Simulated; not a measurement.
# InS (Pnnm): the gap up the ladder of methods, part 2 of 2

Wanted: a ladder of band gaps for InS (Pnnm), from density functionals to G0W0.

Density functionals, hybrids and G0W0, plane waves, PAW. Known limits of the many-body steps: finite bands, screening cutoff and k mesh; no spin-orbit coupling in G0W0; d shells not analysed.

So far. Step 5 (PBE0 on the 4×2×4 mesh): Over mesh and listed points the gap is 1.914 eV, from k = (0.400, 0.000, 0.000) to k = (0.000, 0.300, 0.000). The least direct gap found is 2.769 eV, at k = (0.000, 0.300, 0.000). On the 4×2×4 mesh alone the same run gives 2.485 eV, so that mesh misses an edge of PBE0: 2.485 − 1.914 = +0.571 eV. PBE0 against HSE06: 1.914 − 1.351 = +0.563 eV, with the same mesh, files and cutoff, and both edges at the same k points.

The database entry behind the starting cell differs from later determinations by our own check (old, unrefined inner coordinates), so it need not match the best structure at ambient conditions.

In doubt: masses and optical values from hybrid runs of this build are listed as unsure (steps 7, 8), which bears on the screening that GW takes from such a start.

### 7. G0W0@HSE06, 4×2×4 mesh, 1021 empty bands, screening to 180 eV

This step: G0W0 on HSE06, plane waves, PAW.

The input, input.yaml:

```yaml
crystal:
  lattice:
    - [4.443, 0.0, 0.0]
    - [0.0, 10.642, 0.0]
    - [0.0, 0.0, 3.94]
  atoms:
    - { symbol: In, position: [0.125, 0.121, 0.0] }
    - { symbol: In, position: [0.875, 0.879, 0.0] }
    - { symbol: In, position: [0.625, 0.379, 0.5] }
    - { symbol: In, position: [0.375, 0.621, 0.5] }
    - { symbol: S, position: [0.995, 0.355, 0.0] }
    - { symbol: S, position: [0.005, 0.645, 0.0] }
    - { symbol: S, position: [0.495, 0.145, 0.5] }
    - { symbol: S, position: [0.505, 0.855, 0.5] }
kpoints:
  mp_grid: { grid: [4, 2, 4] }
hamiltonian:
  xc: hse06
scf:
  occupations: { method: fixed }
gw:
  n_empty_bands: 1021
  ecut_chi: 180.0
  qp_bands: [v2, c2]
  qp_kpoints: band_edges
  screening: { model: contour_deformation }
```

Started as:

```console
> dft run input.yaml --threads 3 --pin off --max-ram 92160MiB --backend cuda --events-out ev --progress --plain --runs-dir out --devices 1 --max-vram 13GiB  # rebuilt from the run's record
```

Numbers of over 12 decimals in the logs are rounded to 6 here.

Log:

```text
GPUs: using 1 of 1 available (devices: 1).
[...]
GPU FFT provider: cuFFT
GPU libraries: cuBLAS 13.8.2, cuFFT 12.4.0, cuSOLVER 12.3.4
Crystal: 8 atoms, lattice volume = 186.293 Å³
Basis set: ecut = 420 eV, 3645 PW (Γ)
Bands: 46, of which v1, the nominal top of the filled ones, is band 38 counted from 1 (37 counted from 0)
Symmetry: 8 space group operations
[...]
k-points: 18 of 32
[...]
2    39      9.9512    -7.4214    -3.6559   -10.9186  0.8069     9.7928     9.7925  root
     2    40      9.9512    -7.4214    -3.6559   -10.9186  0.8069     9.7928     9.7925  root
[...]
17    37      6.2047   -16.7714     1.4923   -14.9550  0.7731     5.8792     5.8806  root
    17    38      6.2047   -16.7714     1.4923   -14.9550  0.7731     5.8792     5.8806  root
    17    39      9.1166    -9.8558    -3.6944   -13.4594  0.8010     9.0260     9.0259  root
    17    40      9.1166    -9.8558    -3.6944   -13.4594  0.8010     9.0260     9.0259  root
[key lines of the parts left out:]
Free energy (F): -26021.706768 eV
Fermi energy:    7.222881 eV
```

Elapsed: 4.4 min, on 1 × NVIDIA H100 80GB HBM3 (shared by 6 runs) with 3 threads of AMD EPYC 7R13 (Zen 3), shared host; peak memory 5.4 GiB; 5.7 min of CPU time.

Numbers from this step:

| Quantity | Value |
| --- | --- |
| bands summed | 1059 |
| RPA ε∞ on this mesh (eigenvalues) | 6.485, 6.686, 9.681 |
| plane waves in the screening matrix | 1043 |
| G0W0 gap over the corrected points | 2.105 eV |
| k of the valence top | -0.5, -0.5, 0 |
| k of the conduction bottom | 0, -0.5, 0 |
| starting gap on the mesh | 1.845 eV |
| Z at the valence top | 0.7829 |
| Z at the conduction bottom | 0.7961 |
| least direct G0W0 gap over the corrected points | 2.930 eV |

Over 10 of 18 irreducible mesh points the G0W0 gap is 2.105 eV, from k = (-0.500, -0.500, 0.000) to k = (0.000, -0.500, 0.000). The HSE06 gap of this run on the mesh is 1.845 eV. The two states that bound the G0W0 gap lie that far apart at the start, so the correction of the gap is 2.105 − 1.845 = +0.260 eV. G0W0@HSE06 against G0W0@LDA with 1059 bands: 2.105 − 1.677 = +0.428 eV, with the same mesh, files and cutoffs, and both edges at the same k points.

### 8. G0W0@PBE0, 4×2×4 mesh, 1021 empty bands, screening to 180 eV

This step: G0W0 on PBE0, plane waves, PAW.

input.yaml: that of step 7 with these lines changed.

```diff
@@ -17,3 +17,3 @@
 hamiltonian:
-  xc: hse06
+  xc: pbe0
 scf:
```

Log:

```text
GPUs: using 1 of 1 available (devices: 1).
[...]
GPU FFT provider: cuFFT
GPU libraries: cuBLAS 13.8.2, cuFFT 12.4.0, cuSOLVER 12.3.4
Crystal: 8 atoms, lattice volume = 186.293 Å³
Basis set: ecut = 420 eV, 3645 PW (Γ)
Bands: 46, of which v1, the nominal top of the filled ones, is band 38 counted from 1 (37 counted from 0)
Symmetry: 8 space group operations
[...]
k-points: 18 of 32
[...]
2    39     10.2626    -7.3795    -3.5814   -10.5780  0.8201     9.8811     9.8798  root
     2    40     10.2626    -7.3795    -3.5814   -10.5780  0.8201     9.8811     9.8798  root
[...]
17    37      5.8503   -16.7869     1.4008   -15.3108  0.7893     5.7750     5.7751  root
    17    38      5.8503   -16.7869     1.4008   -15.3108  0.7893     5.7750     5.7751  root
    17    39      9.4341    -9.8242    -3.6356   -13.1297  0.8148     9.1048     9.1040  root
    17    40      9.4341    -9.8242    -3.6356   -13.1297  0.8148     9.1048     9.1040  root
[key lines of the parts left out:]
Free energy (F): -26019.673985 eV
Fermi energy:    6.882027 eV
```

It took 4.8 min on 1 × NVIDIA H100 80GB HBM3 (shared by 6 runs) with 3 threads; peak memory 5.1 GiB; 6.3 min of CPU time.

Numbers from this step:

| Quantity | Value |
| --- | --- |
| bands summed | 1059 |
| RPA ε∞ on this mesh (eigenvalues) | 5.797, 5.988, 8.238 |
| plane waves in the screening matrix | 1043 |
| G0W0 gap over the corrected points | 2.262 eV |
| k of the valence top | -0.5, -0.5, 0 |
| k of the conduction bottom | 0, -0.5, 0 |
| starting gap on the mesh | 2.485 eV |
| Z at the valence top | 0.7979 |
| Z at the conduction bottom | 0.8106 |
| least direct G0W0 gap over the corrected points | 3.104 eV |

Over 10 of 18 irreducible mesh points the G0W0 gap is 2.262 eV, from k = (-0.500, -0.500, 0.000) to k = (0.000, -0.500, 0.000). The PBE0 gap of this run on the mesh is 2.485 eV. The two states that bound the G0W0 gap lie that far apart at the start, so the correction of the gap is 2.262 − 2.485 = −0.223 eV. G0W0@PBE0 against G0W0@HSE06 with 1059 bands: 2.262 − 2.105 = +0.157 eV, with the same mesh, files and cutoffs, and both edges at the same k points. The program's warnings for this run: coarse exchange mesh.

### 9. All levels together

Each gap is the least one over the points named; times are wall times on shared hosts, not benchmarks. A G0W0 time includes the run's own self-consistent start. Runs with listed points see these and the mesh alone, so an edge that moves elsewhere is missed. Rows marked * are further runs, not shown as steps, whose inputs differ from the G0W0 step on the same start in the columns given; solver thresholds can differ too.

```tsv
level	mesh	files, cutoff	bands summed, screening	points	gap (eV)	valence top	conduction bottom	least direct gap (eV)	time
LDA	6×2×6	soft_2 PAW, 420 eV	-	mesh and path	0.513	(0.400, 0.000, 0.000)	(0.000, 0.300, 0.000)	1.280	11 s
LDA+SOC	6×2×6	soft_2 PAW, 420 eV	-	mesh and listed points	0.517	(0.400, 0.000, 0.000)	(0.000, 0.300, 0.000)	1.281	15 s
HSE06	4×2×4	soft_2 PAW, 420 eV	-	mesh and listed points	1.351	(0.400, 0.000, 0.000)	(0.000, 0.300, 0.000)	2.198	29 s
PBE0	4×2×4	soft_2 PAW, 420 eV	-	mesh and listed points	1.914	(0.400, 0.000, 0.000)	(0.000, 0.300, 0.000)	2.769	37 s
G0W0@LDA*	4×2×4	soft_2 PAW, 420 eV	205, 54 eV	13 of 18 irreducible mesh points	1.670	(-0.500, -0.500, 0.000)	(0.000, -0.500, 0.000)	2.422	18 s
G0W0@LDA*	4×2×4	soft_2 PAW, 420 eV	512, 108 eV	11 of 18 irreducible mesh points	1.680	(-0.500, -0.500, 0.000)	(0.000, -0.500, 0.000)	2.474	28 s
G0W0@LDA	4×2×4	soft_2 PAW, 420 eV	1059, 180 eV	11 of 18 irreducible mesh points	1.677	(-0.500, -0.500, 0.000)	(0.000, -0.500, 0.000)	2.507	59 s
G0W0@HSE06	4×2×4	soft_2 PAW, 420 eV	1059, 180 eV	10 of 18 irreducible mesh points	2.105	(-0.500, -0.500, 0.000)	(0.000, -0.500, 0.000)	2.930	4.4 min
G0W0@PBE0	4×2×4	soft_2 PAW, 420 eV	1059, 180 eV	10 of 18 irreducible mesh points	2.262	(-0.500, -0.500, 0.000)	(0.000, -0.500, 0.000)	3.104	4.8 min
```

### 10. Summary of results

```
LDA, over mesh and path                                             : 0.513 eV
LDA+SOC, over mesh and listed points                                : 0.517 eV
HSE06, over mesh and listed points                                  : 1.351 eV
PBE0, over mesh and listed points                                   : 1.914 eV
G0W0@LDA (1059 bands, 4×2×4), over 11 of 18 irreducible mesh points : 1.677 eV
G0W0@HSE06, over 10 of 18 irreducible mesh points                   : 2.105 eV
G0W0@PBE0, over 10 of 18 irreducible mesh points                    : 2.262 eV
known limits                                                        : finite bands, screening cutoff and k mesh; no spin-orbit coupling in G0W0; d shells not analysed
```

**Reading.** The rows run from 0.513 eV (LDA) to 2.262 eV (G0W0@PBE0). They differ in mesh, bands and screening cutoff of G0W0 and the points over which the gap was sought as well as in level, so only pairs that share these are like for like. LDA+SOC against LDA: 0.517 − 0.513 = +0.004 eV, with the same mesh, set of files (read in its fully relativistic form for the spin-orbit run) and cutoff, and both edges at the same k points. The spin-orbit run sees mesh and listed points alone, so its gap is an upper bound: the coupling can move an edge off these points, and the change over the zone, its sign included where it is small, is not known. PBE0 against HSE06: 1.914 − 1.351 = +0.563 eV, with the same mesh, files and cutoff, and both edges at the same k points. G0W0@HSE06 against G0W0@LDA with 1059 bands: 2.105 − 1.677 = +0.428 eV, with the same mesh, files and cutoffs, and both edges at the same k points. G0W0@PBE0 against G0W0@HSE06 with 1059 bands: 2.262 − 2.105 = +0.157 eV, with the same mesh, files and cutoffs, and both edges at the same k points. G0W0@LDA (1059 bands, 4×2×4) moves the gap of its own start on the mesh by 1.677 − 1.026 = +0.651 eV, with other states at the edges (they lie 1.080 eV apart at the start). Over mesh and path, LDA puts the valence top at k = (0.400, 0.000, 0.000) and conduction bottom at k = (0.000, 0.300, 0.000), where no G0W0 correction was computed. The G0W0 gap over the whole zone is therefore not known from this run; at its settings it can only be equal to or under the 1.677 eV found, and no correction is carried over from another point. For the start itself the gap is 0.513 eV over mesh and path and 1.026 eV on the mesh of the G0W0 run, in runs that differ in mesh (6×2×6 and 4×2×4). G0W0@HSE06 moves the gap of its own start on the mesh by 2.105 − 1.845 = +0.260 eV, between the same two levels. Over mesh and listed points, HSE06 puts the valence top at k = (0.400, 0.000, 0.000) and conduction bottom at k = (0.000, 0.300, 0.000), where no G0W0 correction was computed. The G0W0 gap over the whole zone is therefore not known from this run; at its settings it can only be equal to or under the 2.105 eV found, and no correction is carried over from another point. For the start itself the gap is 1.351 eV over mesh and listed points and 1.845 eV on the mesh of the G0W0 run. G0W0@PBE0 moves the gap of its own start on the mesh by 2.262 − 2.485 = −0.223 eV, between the same two levels. Over mesh and listed points, PBE0 puts the valence top at k = (0.400, 0.000, 0.000) and conduction bottom at k = (0.000, 0.300, 0.000), where no G0W0 correction was computed. The G0W0 gap over the whole zone is therefore not known from this run; at its settings it can only be equal to or under the 2.262 eV found, and no correction is carried over from another point. For the start itself the gap is 1.914 eV over mesh and listed points and 2.485 eV on the mesh of the G0W0 run. What spin-orbit coupling does to the G0W0 levels was not computed, so no sum with the G0W0 gap is formed. For G0W0@LDA: from 205 bands and 54 eV to 1059 bands and 180 eV the gap moves by 1.677 − 1.670 = +0.007 eV (rung by rung 1.670, 1.680, 1.677 eV); bands and screening cutoff rise together, so their parts are not told apart. The three highest rungs (1.670, 1.680, 1.677 eV) lie within 0.01 eV and show no trend, so no line is drawn. The other G0W0 rows are shown at one basis each (1059 bands), so their distance from the limit is not known here. For G0W0@PBE0: the program's warnings for this run: coarse exchange mesh. For the further run with 512 bands on the 4×2×4 mesh, the program warns: eigensolver not converged. The G0W0 runs are scalar-relativistic. One-shot GW is known to converge slowly in bands for compounds with shallow d shells. The cell holds In; the filling of the d shell and its place against the gap were not analysed here. No pair of G0W0 runs that differ in the mesh alone is shown (4×2×4 is a supercell whose nearest images lie 16 Å apart), so the error from the mesh is not known here. G0W0@LDA runs of this series with other atomic data on the same mesh, not shown as steps, give 1.677 eV (hard PAW, 710 eV, 1568 bands, screening to 234 eV); where bands and cutoffs differ too, the part of the files is not isolated.

[Paths, hosts, dates, memory and timing lines, banners, echoed tables and standing remarks are left out of the program output.]

[Logs are printed without paths, hosts, clocks, repeated set-up lines and the standing remarks that a program may print on its own settings, such as how far it seeks lower states.]

[Runs of the session that timed out or met a known fault of the program may be left out.]

[Cells called generated may have been cut or substituted from an entry of the Crystallography Open Database or the Materials Project.]

[Hosts, paths, dates, database ids (printed as entryN), source tags and the programs' standing remarks are cut or masked in the printed files.]

[Where an RPA ε∞ is given, it is that of the G0W0 mesh and is not shown converged in it. Names of k-points follow the symmetry that the program found, which can be lower than the space group named. Band edges on a path are those of the sampled points; other points can move an edge, and change direct to indirect where valleys lie close.]

[Hybrid gaps are those of their k-mesh and are not shown converged in it.]
